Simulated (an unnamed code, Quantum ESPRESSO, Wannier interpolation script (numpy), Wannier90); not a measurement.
# PtAu: spin Hall conductivity from Wannier functions, part 2 of 3

Aim: the intrinsic spin Hall conductivity of PtAu and its change with filling.

unnamed code; PBE, plane waves, spinors with spin–orbit coupling; Wannier interpolation.

So far. Step 2 (The state with spin–orbit coupling): The run, held to time reversal, converged; its Fermi energy lies at 21.13 eV on this program's zero. Step 3 (Overlaps and projections): The run wrote the overlaps, projections and energies for the next step.

## 4. Sums over the zone

Level of this step: Wannier interpolation of PBE plane-wave DFT on spinors with spin-orbit coupling, PAW potentials; rigid bands, intrinsic parts (Wannier interpolation script (numpy)).

The spin Berry curvature peaks sharply where spin–orbit coupling splits states near the Fermi energy, so the sum is repeated on finer meshes, and a temperature smooths the occupation step.

A script picks the subspace from the projections, lowers the spread by a short descent, and takes spin and orbital operators from the orthonormalised projections. Pairs of states closer than 0.02 eV are damped in the spin and orbital sums (the key broadening serves the optics alone). Meshes are rounded to multiples of the Wannier mesh, and the results are averaged over the point group, which imposes its zeros and equalities. The tops of the windows are set anew from the energies on the Wannier mesh. The key l_leaves_out drops the listed p shells from the orbital operator. 

berry.in reads:

```
seed = w
model = projections
fermi_energy = 21.13099
temperature = 300
threads = 2
electrons = 21
meshes = 30 30 15  60 60 30  84 84 42
reduce_mesh = true
outer_window = 11.35 58.71
frozen_window = 11.35 24.13
subspace_iterations = 15
spread_steps = 150
start = atomic
l_leaves_out = 2 5  # p shells of the metals
broadening = 0.1
plane = -0.0 -0.5 -0.5  0 1 0  0 0 1
plane_points = 61
node_window = 0.2
node_mesh = 14
bands_file = bands.tsv
path = 0 0 0  0.5 -0 0  0.33333333 0.33333333 0  0 0 0  0 0 0.5  0.5 -0 0.5
check_window = 1.5
```

On the command line:

```bash
$ python berry.py berry.in
```

The program printed:

```text
Wannier interpolation of Berry-phase quantities

 bands 86, functions 36, k-points 108 (6 6 3), neighbours 8
 states in the outer window: 62 to 69; frozen: 20 to 24
 subspace: Omega_I = 29.0770 A^2 after 15 iterations; least singular value of the projections 8.06e-02; spread descent 150 steps; share on the trial orbitals 0.9898
 total spread 37.8861 A^2
   n      centre (A)                     spread (A^2)
   1    1.5786    1.2938   -0.2050     1.0781
   2    1.2206    1.2214   -0.1527     1.0760
   3    1.4990    1.1663    0.5222     1.0942
   4    1.3704    1.1637    0.5270     1.0942
   5    0.8001    1.1443   -0.1285     1.1644
   6    1.9661    1.2066   -0.1609     1.1866
[...]
sums are averaged over 24 operations of the point group (12 with time reversal)
 Fermi level of the model for 21 electrons at 300 K: 21.1401 eV (+9 meV from the typed one)

 bands on the path within 1.5 eV of the Fermi level: miss against the run's own, r.m.s. 9.4 meV, largest 41 meV (780 levels)
 model ready after 33 s

 anomalous Hall conductivity at the Fermi level (S/cm)
   mesh            T = 0: yz          zx          xy    |  T: yz          zx          xy       seconds   points summed
   30   30   15          0.0         0.0         0.0  |         0.0         0.0         0.0      17.3     13500
   60   60   30          0.0         0.0         0.0  |         0.0         0.0         0.0      11.4      9072
   84   84   42          0.0         0.0         0.0  |         0.0         0.0         0.0      26.1     20736
 mesh 30 30 15: spin Hall z:xy x:yz y:zx     609.1    1743.2    1863.0; orbital    1189.3    -247.4     742.9; Nernst   0.000   0.000   0.000
 mesh 60 60 30: spin Hall z:xy x:yz y:zx     657.1    1773.8    1883.5; orbital    1231.7    -222.6     741.8; Nernst   0.000   0.000   0.000
 mesh 84 84 42: spin Hall z:xy x:yz y:zx     662.8    1730.5    1882.4; orbital    1243.1    -215.6     755.1; Nernst   0.000   0.000   0.000
 largest part removed by the averaging on the shifted mesh 30 30 15 (noise of model and mesh): ahc 37, shc 135, ohc 101

 at the Fermi level, T = 300 K: states below 21.000, density of states 1.031 /eV a cell
[...]
plasma energies xx yy zz (eV):    6.388    6.388    5.302
[...]
spin Hall conductivity ((hbar/e) S/cm); rows current, columns field
   x         0.0        0.0        0.0
             0.0        0.0     1730.5
             0.0    -1882.4        0.0
   y         0.0        0.0    -1730.5
             0.0        0.0        0.0
          1882.4        0.0        0.0
   z         0.0      662.8        0.0
          -662.8        0.0        0.0
             0.0        0.0        0.0
 orbital (atom-centred) Hall conductivity ((hbar/e) S/cm); rows current, columns field
   x         0.0        0.0        0.0
             0.0        0.0     -215.6
             0.0     -755.1        0.0
   y         0.0        0.0      215.6
             0.0        0.0        0.0
           755.1        0.0        0.0
   z         0.0     1243.1        0.0
         -1243.1        0.0        0.0
             0.0        0.0        0.0
[...]
curvature map on 61 x 61 points: largest |Omega| x y z (A^2)      113.8       96.3       79.3

 touching points of neighbouring bands within 0.2 eV: 6 found (2 s; the search isn't exhaustive)
    k (fractional)              lower band  E-EF (eV)  Chern number
  -0.3174   0.3828  -0.0087       21      -0.001 line or unresolved
  -0.4361   0.4371  -0.0492       19       0.129 line or unresolved
   0.3839  -0.0075  -0.4744       22       0.164       +1
   0.0044   0.3742  -0.4731       22       0.134       -1
   0.0062  -0.3822  -0.4741       22       0.155       -1
  -0.3801   0.0036  -0.4733       22       0.147       -1

 done after 96 s
```

Wall time 97 s (2 threads of Arm Neoverse V2, shared host); peak memory 0.53 GiB; 2.6 min of CPU time.

The model follows the run's bands within 1.5 eV of the Fermi energy to 9.4 meV r.m.s. and 41 meV at worst, inside the 50 and 400 meV that were set as limits.

Wannier model against the run's bands. Electronic bands along the path, in eV, zero at the Fermi level of the self-consistent run; # counts the bands kept:

```
          point    #19    #20    #21    #22    #23    #24    #25    #26
              Γ  -0.99  -0.99  -0.98  -0.98  -0.21  -0.21   3.83   3.83
0.47 of the way  -1.55  -1.54  -0.51  -0.49   3.71   3.72   3.85   3.86
              M   0.49   0.49   1.44   1.44   3.10   3.10   6.34   6.34
0.53 of the way  -0.68  -0.56   2.68   2.73   3.53   3.56   7.07   7.13
              K  -1.09  -0.84   3.40   3.47   4.00   4.10   5.62   5.89
0.53 of the way  -0.99  -0.87  -0.73  -0.56   3.92   3.92   4.63   4.63
              Γ  -0.99  -0.99  -0.98  -0.98  -0.21  -0.21   3.83   3.83
0.53 of the way  -2.13  -2.02  -0.88  -0.88  -0.31  -0.27   7.18   7.18
              A  -1.86  -1.85  -0.92  -0.92  -0.38  -0.38  12.19  12.21
0.53 of the way  -1.12  -1.12  -0.69  -0.67  -0.41  -0.41  11.73  11.74
              L   0.46   0.46   0.88   0.88   1.37   1.37   5.15   5.16
```

The same for DFT:

```
point    #19    #20    #21    #22    #23    #24    #25    #26
    Γ  -0.99  -0.99  -0.98  -0.98  -0.21  -0.21   3.83   3.83
    M   0.49   0.49   1.44   1.44   3.06   3.06   6.20   6.20
    K  -1.09  -0.84   3.37   3.43   3.92   4.02   4.90   5.14
    Γ  -0.99  -0.99  -0.98  -0.98  -0.21  -0.21   3.83   3.83
    A  -1.86  -1.86  -0.93  -0.93  -0.38  -0.38  10.84  10.84
    L   0.46   0.46   0.91   0.91   1.39   1.39   5.03   5.03
```

On the meshes from coarse to fine the spin Hall component z:xy at 300 K reads 609, 657 and 663 (hbar/e) S/cm. The last step changes it by under 1 %, so at the Fermi energy the sum has settled for this model.

T = 300 K, mesh [84, 84, 42]. Spin Hall conductivity against shift of the Fermi energy, zero at the neutral filling; values in (hbar/e) S/cm:

```
shift of the Fermi energy (eV)  z:xy  x:yz  y:zx
                         -1.50   759  -312  1482
                         -1.40   923   152  2047
                         -1.35   856   258  1947
                         -1.25   845   132  1599
                         -1.20   873  -9.4  1422
                         -1.10   861   238  1192
                         -1.00   835   970  1376
                         -0.95   796  1177  1499
                         -0.85   572  1735  1610
                         -0.75   116  1909  1650
                         -0.70  11.3  1926  1670
                         -0.60   452  1670  1642
                         -0.55   708  1536  1604
                         -0.45  1030  1496  1619
                         -0.35   999  1610  1843
                         -0.30   941  1659  1862
                         -0.20   760  1727  1895
                         -0.10   686  1772  1900
                         -0.05   670  1732  1894
                          0.00   663  1730  1882
                          0.05   643  1717  1872
                          0.10   686  1677  1840
                          0.20   748  1555  1736
                          0.30   835  1492  1584
                          0.35   867  1466  1525
                          0.45   874  1455  1537
                          0.55   804  1409  1564
                          0.60   714  1396  1536
                          0.70   607  1247  1352
                          0.75   549  1209  1296
                          0.85   423  1179  1166
                          0.95   334  1113  1133
                          1.00   294  1095  1088
                          1.10   232  1146  1057
                          1.20   217  1048   995
                          1.25   203  1165   934
                          1.35   206  1018   914
                          1.40   201  1029   884
                          1.50   191  1111   846
```

The orbital current is built from atom-centred L of d and f shells and p of p-block atoms; its size, and at times its sign, hang on that choice and on the model.

T = 300 K, mesh [84, 84, 42]. Orbital Hall conductivity against shift of the Fermi energy, zero at the neutral filling; values in (hbar/e) S/cm:

```
shift of the Fermi energy (eV)  z:xy   x:yz  y:zx
                         -1.50  3368   3745  3493
                         -1.40  3252   3404  3130
                         -1.35  3070   3127  2939
                         -1.25  2608   2675  2711
                         -1.20  2473   2326  2639
                         -1.10  2246   1310  2480
                         -1.00  2058    325  2177
                         -0.95  1949    344  2208
                         -0.85  1760    311  2304
                         -0.75  1949    153  1790
                         -0.70  2012  -37.2  1543
                         -0.60  1894   -493  1071
                         -0.55  1740   -689   903
                         -0.45  1428  -1090   805
                         -0.35  1424   -524   835
                         -0.30  1414   -292   828
                         -0.20  1344   -209   810
                         -0.10  1286   -209   776
                         -0.05  1266   -216   768
                          0.00  1243   -216   755
                          0.05  1215   -215   752
                          0.10  1190   -215   734
                          0.20  1083   -208   679
                          0.30   920   -174   625
                          0.35   824   -157   612
                          0.45   651   -107   570
                          0.55   510  -53.3   523
                          0.60   416  -25.2   488
                          0.70   290   -5.8   398
                          0.75   263   15.7   381
                          0.85   253   70.5   369
                          0.95   286    113   392
                          1.00   295    134   399
                          1.10   329    189   421
                          1.20   362    213   445
                          1.25   377    254   450
                          1.35   417    267   484
                          1.40   434    288   497
                          1.50   464    334   523
```

Sign(Ω) log10(1 + |Ω|/Å²), Ω along x of the filled states over k along [0.0, 1.0, 0.0] and k along [0.0, 0.0, 1.0].

Ten even steps from '_' (-1.70) to '@' (1.70), each cell a mean:
```
++++++::--++++++++++++++++++++++++++++++++++++++++==--****++
##%%--..::====++++++++++++++++++++++++++++++++====--..++%%##
@@@@==----========++++++++++++++++++++++++========----==@@@@
@@%%++==============++++++++++++++++++++==============++%%@@
%%%%++==================++++++++++++==================**%%%%
####**++================++++++++++++==============++++**####
******++++================++++++++================++++******
******++++==================++++==================++++****++
++++++++++==================++++++================++++**++++
++++++++++==================++++==================++++++++++
++++==============++========++========================++++++
========++++++++++++++++++++++==++++++======++++++++========
==========++++++++++++++++++====++++++++++++++++++==========
====--====++++++++++++++++++====++++++++++++++++++====--====
==----====++++++++++++++++========++++++++++++++++====------
------====++++++++++++++++========++++++++++++++++====------
::::======++++++++++++++++==========++++++++++++++++==--::::
....==++++++++++++++++++============++++++++++++++++++==....
__..==++++++++++++++++==================++++++++++++++==..__
____++****++++++++++++========++++++++++==++++++++****++____
::..==%%**++++++++++++++++++++++++++++++++++==++++**%%**..::
==----****++++++++++++++++++++++++++++++++++++++++++##--====
```
Columns: k along [0.0, 1.0, 0.0] from -0.5 to 0.5; rows upwards: k along [0.0, 0.0, 1.0] from -0.5 to 0.5.

Touching points found near the Fermi energy:

```
     k1       k2       k3  lower band of the model  E - EF (eV)  Chern number (0: line or unresolved)
-0.3174   0.3828  -0.0087                       21       -0.001                                     0
-0.4361   0.4371  -0.0492                       19        0.129                                     0
 0.3839  -0.0075  -0.4744                       22        0.164                                     1
 0.0044   0.3742  -0.4731                       22        0.134                                    -1
 0.0062  -0.3822  -0.4741                       22        0.155                                    -1
-0.3801   0.0036  -0.4733                       22        0.147                                    -1
```

(Continued in part 3 of 3.)

[Logs and program files are shortened in this print: banners, set-up blocks, solver, clock and traceback lines can be left out without a mark of their own.]

[Logs are printed without paths, hosts, clocks, repeated set-up lines and the standing remarks that a program may print on its own settings, such as how far it seeks lower states.]

[Hosts, paths, dates, database ids (printed as entryN), source tags and the programs' standing remarks are cut or masked in the printed files.]

[Where a cell is said to come from a database of computed structures, the database is the Materials Project.]

[Lattice constants of own cells that a recipe calls measured were typed without a cited source.]

[This study's Quantum ESPRESSO runs used version 7.5.]
